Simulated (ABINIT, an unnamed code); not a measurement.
# KSc2F7 (Cmmm): bands and cutoff in G0W0 with ABINIT

Aim: raise bands and screening cutoff together for KSc2F7 (Cmmm) and follow gap and time.

Main program and level: ABINIT 10.8.3; PBEsol and many-body steps on it, plane waves.

## 1. Starting point

It takes space group Cmmm (No. 65, orthorhombic). The conventional cell has a = 6.544 Å, b = 10.590 Å, c = 4.048 Å, α = 90.00°, β = 90.00°, γ = 90.00°. Nearest to K lie 10 F at 2.82 to 3.14 Å. Nearest to Sc lie 7 F at 2.03 to 2.12 Å. Nearest to F lie 2 Sc at 2.03 Å and 1 K at 3.14 Å. Nearest to F lie 2 Sc at 2.10 to 2.12 Å and 2 K at 2.82 Å. F has 2 Sc at 2.05 Å nearest. Farther neighbours and most contacts between anions are not listed.

The cell and positions are those that the Materials Project relaxed with its own functionals (PBE, PBE+U or r2SCAN), kept fixed.

## 2. Empty states on the mesh, 2×2×4 mesh, 392 bands

This step: ABINIT 10.8.3; DFT, PBEsol, plane waves, norm-conserving pseudopotentials.

The sums over transitions need many empty states on a uniform mesh; this step solves for them.

File run.abi:

```
acell 3*1.0 Angstrom
rprim 
  3.272067975100 -5.294810533200 0.000000000000
  3.272067975100 5.294810533200 0.000000000000
  0.000000000000 0.000000000000 4.048344840000
ntypat 3
znucl 19 21 9
natom 10
typat 1 2 2 3 3 3 3 3 3 3
xred 
  0.000000000000 0.000000000000 0.000000000000
  0.306578570000 0.693421430000 0.500000000000
  0.693421430000 0.306578570000 0.500000000000
  0.296803150000 0.703196850000 0.000000000000
  0.703196850000 0.296803150000 0.000000000000
  0.333230630000 0.045284620000 0.500000000000
  0.666769370000 0.954715380000 0.500000000000
  0.045284620000 0.333230630000 0.500000000000
  0.954715380000 0.666769370000 0.500000000000
  0.500000000000 0.500000000000 0.500000000000
pp_dirpath "pseudos"
pseudos "K.upf, Sc.upf, F.upf"
ecut 36
ngkpt 2 2 4
nshiftk 1
shiftk 0 0 0
kptopt 1
chksymbreak 0
iscf -2
irdden 1
istwfk *1
nband 392
nbdbuf 34
tolwfr 1e-09
nstep 60
prtvol 0
indata_prefix "in"
outdata_prefix "out"
tmpdata_prefix "tmp"
```

Command:

```sh
> OMP_NUM_THREADS=1 mpirun -n 4 abinit run.abi > log
```

Numbers of over 12 decimals in the logs are rounded to 6 here.

Log:

```text
.Version 10.8.3 of ABINIT. v10.8.2 released Aug 2026.

 Symmetries : space group Cm m m (# 65); Bravais oC (1-face-center ortho.)
[... echo of the input left out ...]
== DATASET  1 ==================================================================
-   mpi_nproc: 4, omp_nthreads: 1 (-1 if OMP is not activated)

--- !DatasetInfo
iteration_state: {dtset: 1, }
dimensions: {natom: 10, nkpt: 9, mband: 392, nsppol: 1, nspinor: 1, nspden: 1, mpw: 9820, }
cutoff_energies: {ecut:  36.0, pawecutdg:  -1.0, }
[...]
3.66718    3.67459    3.68208    3.68391    3.69178    3.70275    3.71090    3.71373
   3.71670    3.71953    3.72342    3.72498    3.73156    3.73683    3.74295    3.74933
 prteigrs : prtvol=0 or 1, do not print more k-points.

== END DATASET(S) ==============================================================
================================================================================

 -outvars: echo values of variables after computation  --------
            nband         392
             nkpt           9
          spgroup          65
 [... the other variables as echoed above ...]

 Calculation completed.
```

Wall time 14 min (4 MPI ranks of Arm Neoverse V1, shared host); peak memory 0.95 GiB; 56 min of CPU time.

Numbers from this step:

```
gap                                                           : 5.867 eV
k of the valence top                                          : 0, 0, 0
k of the conduction bottom                                    : 0.5, 0.5, 0
least direct gap                                              : 5.892 eV
k points computed                                             : 9
lowest point of the top converged band, above the valence top : 95.3966 eV
```

On this mesh the gap is 5.867 eV.

The density comes from a self-consistent run that is not shown.

## 3. Screening, 2×2×4 mesh, 79 bands, screening to 76.2 eV

The RPA dielectric matrix is built and inverted for each q.

This step: RPA screening on PBEsol, plane waves, norm-conserving pseudopotentials.

Edit run.abi of step 2 so:

```diff
@@ -28,10 +28,11 @@
 chksymbreak 0
-iscf -2
-irdden 1
 istwfk *1
-nband 392
-nbdbuf 34
-tolwfr 1e-09
-nstep 60
-prtvol 0
+occopt 1
+irdwfk 1
+optdriver 3
+nband 79
+ecuteps 2.8
+inclvkb 2
+awtr 1
+symchi 1
 indata_prefix "in"
```

Log:

```text
.Version 10.8.3 of ABINIT. v10.8.2 released Aug 2026.

 Symmetries : space group Cm m m (# 65); Bravais oC (1-face-center ortho.)
[... echo of the input left out ...]
== DATASET  1 ==================================================================
-   mpi_nproc: 4, omp_nthreads: 1 (-1 if OMP is not activated)

--- !DatasetInfo
iteration_state: {dtset: 1, }
dimensions: {natom: 10, nkpt: 9, mband: 79, nsppol: 1, nspinor: 1, nspden: 1, mpw: 9820, }
cutoff_energies: {ecut:  36.0, pawecutdg:  -1.0, }
electrons: {nelect:   8.00000000E+01, charge:   0.00000000E+00, occopt:   1.00000000E+00, tsmear:   1.00000000E-02, }

 SCREENING: Calculation of the susceptibility and dielectric matrices

 Based on a program developped by R.W. Godby, V. Olevano, G. Onida, and L. Reining.
 Incorporated in ABINIT by V. Olevano, G.-M. Rignanese, and M. Torrent.
.Using double precision arithmetic ; gwpc =  8

[... cell and pseudopotentials left out ...]
--------------------------------------------------------------------------------

 ==== K-mesh for the wavefunctions ====
 Number of points in the irreducible wedge :     9
[... list of points left out ...]
 Together with  8 symmetry operations and time-reversal symmetry
 yields    16 points in the full Brillouin Zone.

 ==== Q-mesh for the screening function ====
 Number of points in the irreducible wedge :     9
[... list of points left out ...]
 Together with  8 symmetry operations and time-reversal symmetry
 yields    16 points in the full Brillouin Zone.

 setmesh: FFT mesh size selected  =    40x   40x   27
          total number of points  =        43200

 vcoul_init : cutoff-mode = AUXILIARY_FUNCTION
 q-points for optical limit:   1
     1)      0.000010    0.000020    0.000030

- screening: taking advantage of time-reversal symmetry
- Maximum band index for partially occupied states nbvw = 40
- Remaining bands to be divided among processors   nbcw = 39
- Number of bands treated by each node ~9

 Number of electrons calculated from density =   80.0000; Expected =   80.0000
 average of density, n =  0.084511
 r_s =    1.4136
 omega_plasma =   28.0422 [eV]

 calculating chi0 at frequencies [eV] :
  1    0.000000E+00    0.000000E+00
  2    0.000000E+00    2.804221E+01

--------------------------------------------------------------------------------
  q-point number  1        q = ( 0.000000, 0.000000, 0.000000) [r.l.u.]
--------------------------------------------------------------------------------
[... chi0 elements left out ...]
 For q-point:  0.000010 0.000020 0.000030
  dielectric constant =   2.2402
  dielectric constant without local fields =   2.3397

  Average fulfillment of the sum rule on Im[epsilon] for q-point    1 :     23.27  [%]
[... wings left out ...]
  q-point number  2        q = ( 0.500000, 0.000000, 0.000000) [r.l.u.]
--------------------------------------------------------------------------------
[... chi0 elements left out ...]
  Average fulfillment of the sum rule on Im[epsilon] for q-point    2 :     29.81  [%]

 [... 7 further q-points ...]
```

Wall time 73 s (4 MPI ranks); peak memory 2 GiB; 4.8 min of CPU time.

Numbers from this step:

| Item | Value |
| --- | --- |
| ε∞ with local fields, on this mesh, along the program's q direction | 2.240 |
| the same without local fields | 2.340 |
| plasma frequency | 28.04 eV |
| plane waves in the screening matrix | 219 |

Local fields lower ε∞ by 4 %. On a Γ-centred mesh this coarse the value itself is usually too large, while a short band sum pulls it down.

## 4. 79 bands, 76.2 eV

The self-energy is evaluated for the states that the input lists, and the levels follow from it, in one-shot runs by the linearised quasiparticle equation.

This step: G0W0 on PBEsol, plane waves, norm-conserving pseudopotentials.

Edit run.abi of step 3 so:

```diff
@@ -31,8 +31,17 @@
 irdwfk 1
-optdriver 3
+optdriver 4
 nband 79
+gwcalctyp 0
+ecutsigx 36
+symsigma 1
+nkptgw 2
+kptgw 
+  0.0000000000 0.0000000000 0.0000000000
+  0.5000000000 0.5000000000 0.0000000000
+bdgw 
+  39 42
+  39 42
 ecuteps 2.8
-inclvkb 2
-awtr 1
-symchi 1
+irdscr 1
+ppmodel 1
 indata_prefix "in"
```

Log:

```text
.Version 10.8.3 of ABINIT. v10.8.2 released Aug 2026.

 Symmetries : space group Cm m m (# 65); Bravais oC (1-face-center ortho.)
[... echo of the input left out ...]
== DATASET  1 ==================================================================
-   mpi_nproc: 4, omp_nthreads: 1 (-1 if OMP is not activated)

--- !DatasetInfo
iteration_state: {dtset: 1, }
dimensions: {natom: 10, nkpt: 9, mband: 79, nsppol: 1, nspinor: 1, nspden: 1, mpw: 9820, }
cutoff_energies: {ecut:  36.0, pawecutdg:  -1.0, }
electrons: {nelect:   8.00000000E+01, charge:   0.00000000E+00, occopt:   1.00000000E+00, tsmear:   1.00000000E-02, }

 SIGMA: Calculation of the GW corrections

 Based on a program developped by R.W. Godby, V. Olevano, G. Onida, and L. Reining.
 Incorporated in ABINIT by V. Olevano, G.-M. Rignanese, and M. Torrent.
.Using double precision arithmetic ; gwpc =  8

[... cell and pseudopotentials left out ...]
--------------------------------------------------------------------------------

 ==== K-mesh for the wavefunctions ====
 Number of points in the irreducible wedge :     9
[... list of points left out ...]
 Together with  8 symmetry operations and time-reversal symmetry
 yields    16 points in the full Brillouin Zone.

 ==== Q-mesh for screening function ====
 Number of points in the irreducible wedge :     9
[... list of points left out ...]
 Together with  8 symmetry operations and time-reversal symmetry
 yields    16 points in the full Brillouin Zone.

 vcoul_init : cutoff-mode = AUXILIARY_FUNCTION
 q-points for optical limit:   1
     1)      0.000010    0.000020    0.000030
 setmesh: FFT mesh size selected  =    60x   60x   45
          total number of points  =       162000

 Number of electrons calculated from density =   80.0000; Expected =   80.0000
 average of density, n =  0.084511
 r_s =    1.4136
 omega_plasma =   28.0422 [eV]

 === KS Band Gaps ===
  >>>> For spin  1
   Minimum direct gap =   5.8924 [eV], located at k-point      :   0.5000  0.5000  0.0000
   Fundamental gap    =   5.8668 [eV], Top of valence bands at :   0.0000  0.0000  0.0000
                                       Bottom of conduction at :   0.5000  0.5000  0.0000
 SIGMA fundamental parameters:
 PLASMON POLE MODEL  1
 number of plane-waves for SigmaX                 9727
 number of plane-waves for SigmaC and W            219
 number of plane-waves for wavefunctions          9727
 number of bands                                    79
 number of independent spin polarizations            1
 number of spinorial components                      1
 number of k-points in IBZ                           9
 number of q-points in IBZ                           9
 number of symmetry operations                       8
 number of k-points in BZ                           16
 number of q-points in BZ                           16
 number of frequencies for dSigma/dE                 9
 frequency step for dSigma/dE [eV]                0.25
 number of omega for Sigma on real axis              0
 max omega for Sigma on real axis  [eV]           0.00
 zcut for avoiding poles [eV]                     0.10

 EPSILON^-1 parameters (SCR file):
 dimension of the eps^-1 matrix on file            219
 dimension of the eps^-1 matrix used               219
 number of plane-waves for wavefunctions          9727
 number of bands                                    79
 number of q-points in IBZ                           9
 number of frequencies                               2
 number of real frequencies                          1
 number of imag frequencies                          1

 matrix elements of self-energy operator (all in [eV])

 Perturbative Calculation

--- !SelfEnergy_ee
iteration_state: {dtset: 1, }
kpoint     : [   0.000,    0.000,    0.000, ]
spin       : 1
KS_gap     :    6.111
QP_gap     :   11.660
Delta_QP_KS:    5.549
data: !SigmaeeData |
     Band     E0 <VxcDFT>   SigX SigC(E0)      Z dSigC/dE  Sig(E)    E-E0       E
       39   0.120 -22.925 -30.393   5.256   0.793  -0.261 -24.680  -1.755  -1.635
       40   0.209 -23.048 -30.401   5.207   0.794  -0.259 -24.753  -1.705  -1.496
       41   6.320 -17.961  -9.492  -3.803   0.824  -0.214 -14.117   3.844  10.164
       42   6.443 -18.346 -10.054  -3.678   0.822  -0.217 -14.553   3.792  10.235

--- !SelfEnergy_ee
iteration_state: {dtset: 1, }
kpoint     : [   0.500,    0.500,    0.000, ]
spin       : 1
KS_gap     :    5.892
QP_gap     :   11.380
Delta_QP_KS:    5.487
data: !SigmaeeData |
     Band     E0 <VxcDFT>   SigX SigC(E0)      Z dSigC/dE  Sig(E)    E-E0       E
       39   0.162 -22.893 -30.275   5.212   0.793  -0.261 -24.614  -1.722  -1.560
       40   0.183 -22.816 -30.341   5.310   0.792  -0.263 -24.570  -1.753  -1.570
       41   6.076 -17.530  -9.351  -3.674   0.829  -0.207 -13.797   3.734   9.810
       42   6.337 -18.004  -9.503  -3.817   0.823  -0.215 -14.148   3.856  10.193

== END DATASET(S) ==============================================================
================================================================================

 -outvars: echo values of variables after computation  --------
           etotal      0.0000000000E+00
            nband          79
             nkpt           9
          spgroup          65
 [... the other variables as echoed above ...]

 Calculation completed.
```

The job ended after 9.9 s (4 MPI ranks; peak memory 1.6 GiB).

This step gave:

```
G0W0 gap on the points computed              : 11.31 eV
starting gap on the mesh                     : 5.867 eV
k of the valence top                         : 0, 0, 0
k of the conduction bottom                   : 0.5, 0.5, 0
Z at the valence top                         : 0.794
Z at the conduction bottom                   : 0.829
least direct G0W0 gap on the computed points : 11.37 eV
```

The gap on the mesh goes from 5.87 eV to 11.31 eV, a correction of +5.44 eV.

## 5. Screening, 2×2×4 mesh, 169 bands, screening to 141.5 eV

This step: RPA screening on PBEsol, plane waves, norm-conserving pseudopotentials.

Edit run.abi of step 4 so:

```diff
@@ -31,17 +31,8 @@
 irdwfk 1
-optdriver 4
-nband 79
-gwcalctyp 0
-ecutsigx 36
-symsigma 1
-nkptgw 2
-kptgw 
-  0.0000000000 0.0000000000 0.0000000000
-  0.5000000000 0.5000000000 0.0000000000
-bdgw 
-  39 42
-  39 42
-ecuteps 2.8
-irdscr 1
-ppmodel 1
+optdriver 3
+nband 169
+ecuteps 5.2
+inclvkb 2
+awtr 1
+symchi 1
 indata_prefix "in"
```

Log:

```text
.Version 10.8.3 of ABINIT. v10.8.2 released Aug 2026.

 Symmetries : space group Cm m m (# 65); Bravais oC (1-face-center ortho.)
[... echo of the input left out ...]
== DATASET  1 ==================================================================
-   mpi_nproc: 4, omp_nthreads: 1 (-1 if OMP is not activated)

--- !DatasetInfo
iteration_state: {dtset: 1, }
dimensions: {natom: 10, nkpt: 9, mband: 169, nsppol: 1, nspinor: 1, nspden: 1, mpw: 9820, }
cutoff_energies: {ecut:  36.0, pawecutdg:  -1.0, }
electrons: {nelect:   8.00000000E+01, charge:   0.00000000E+00, occopt:   1.00000000E+00, tsmear:   1.00000000E-02, }

 SCREENING: Calculation of the susceptibility and dielectric matrices

 Based on a program developped by R.W. Godby, V. Olevano, G. Onida, and L. Reining.
 Incorporated in ABINIT by V. Olevano, G.-M. Rignanese, and M. Torrent.
.Using double precision arithmetic ; gwpc =  8

[... cell and pseudopotentials left out ...]
--------------------------------------------------------------------------------

 ==== K-mesh for the wavefunctions ====
 Number of points in the irreducible wedge :     9
[... list of points left out ...]
 Together with  8 symmetry operations and time-reversal symmetry
 yields    16 points in the full Brillouin Zone.

 ==== Q-mesh for the screening function ====
 Number of points in the irreducible wedge :     9
[... list of points left out ...]
 Together with  8 symmetry operations and time-reversal symmetry
 yields    16 points in the full Brillouin Zone.

 setmesh: FFT mesh size selected  =    40x   40x   30
          total number of points  =        48000

 vcoul_init : cutoff-mode = AUXILIARY_FUNCTION
 q-points for optical limit:   1
     1)      0.000010    0.000020    0.000030

- screening: taking advantage of time-reversal symmetry
- Maximum band index for partially occupied states nbvw = 40
- Remaining bands to be divided among processors   nbcw = 129
- Number of bands treated by each node ~32

 Number of electrons calculated from density =   80.0000; Expected =   80.0000
 average of density, n =  0.084511
 r_s =    1.4136
 omega_plasma =   28.0422 [eV]

 calculating chi0 at frequencies [eV] :
  1    0.000000E+00    0.000000E+00
  2    0.000000E+00    2.804221E+01

--------------------------------------------------------------------------------
  q-point number  1        q = ( 0.000000, 0.000000, 0.000000) [r.l.u.]
--------------------------------------------------------------------------------
[... chi0 elements left out ...]
 For q-point:  0.000010 0.000020 0.000030
  dielectric constant =   2.3165
  dielectric constant without local fields =   2.4839

  Average fulfillment of the sum rule on Im[epsilon] for q-point    1 :     45.79  [%]
[... wings left out ...]
  q-point number  2        q = ( 0.500000, 0.000000, 0.000000) [r.l.u.]
--------------------------------------------------------------------------------
[... chi0 elements left out ...]
  Average fulfillment of the sum rule on Im[epsilon] for q-point    2 :     51.85  [%]

 [... 7 further q-points ...]
```

Wall time 5.1 min (4 MPI ranks); peak memory 3 GiB; 20 min of CPU time.

Numbers from this step:

```yaml
eps_infinity_with_local_fields_on_this_mesh_along_the_program_s_q_direction: 2.317
the_same_without_local_fields: 2.484
plasma_frequency: 28.04 eV
plane_waves_in_the_screening_matrix: 531
```

(Part 1 of 2 ends here.)

[Paths, hosts, dates, memory and timing lines, banners, echoed tables and standing remarks are left out of the program output.]

[Logs are printed without paths, hosts, clocks, repeated set-up lines and the standing remarks that a program may print on its own settings, such as how far it seeks lower states.]

[Runs of the session that timed out or met a known fault of the program may be left out.]

[Hosts, paths, dates, database ids (printed as entryN), source tags and the programs' standing remarks are cut or masked in the printed files.]

[G0W0 gaps are taken among the corrected bands and points alone; a level outside them can change the order at an edge.]

[Where the unnamed code stands beside ABINIT at settings called matched, ABINIT's density can come from a denser mesh and the files from another edition; pairs whose starting gaps differed by over 0.03 eV were left out, so agreement reads better than it is.]
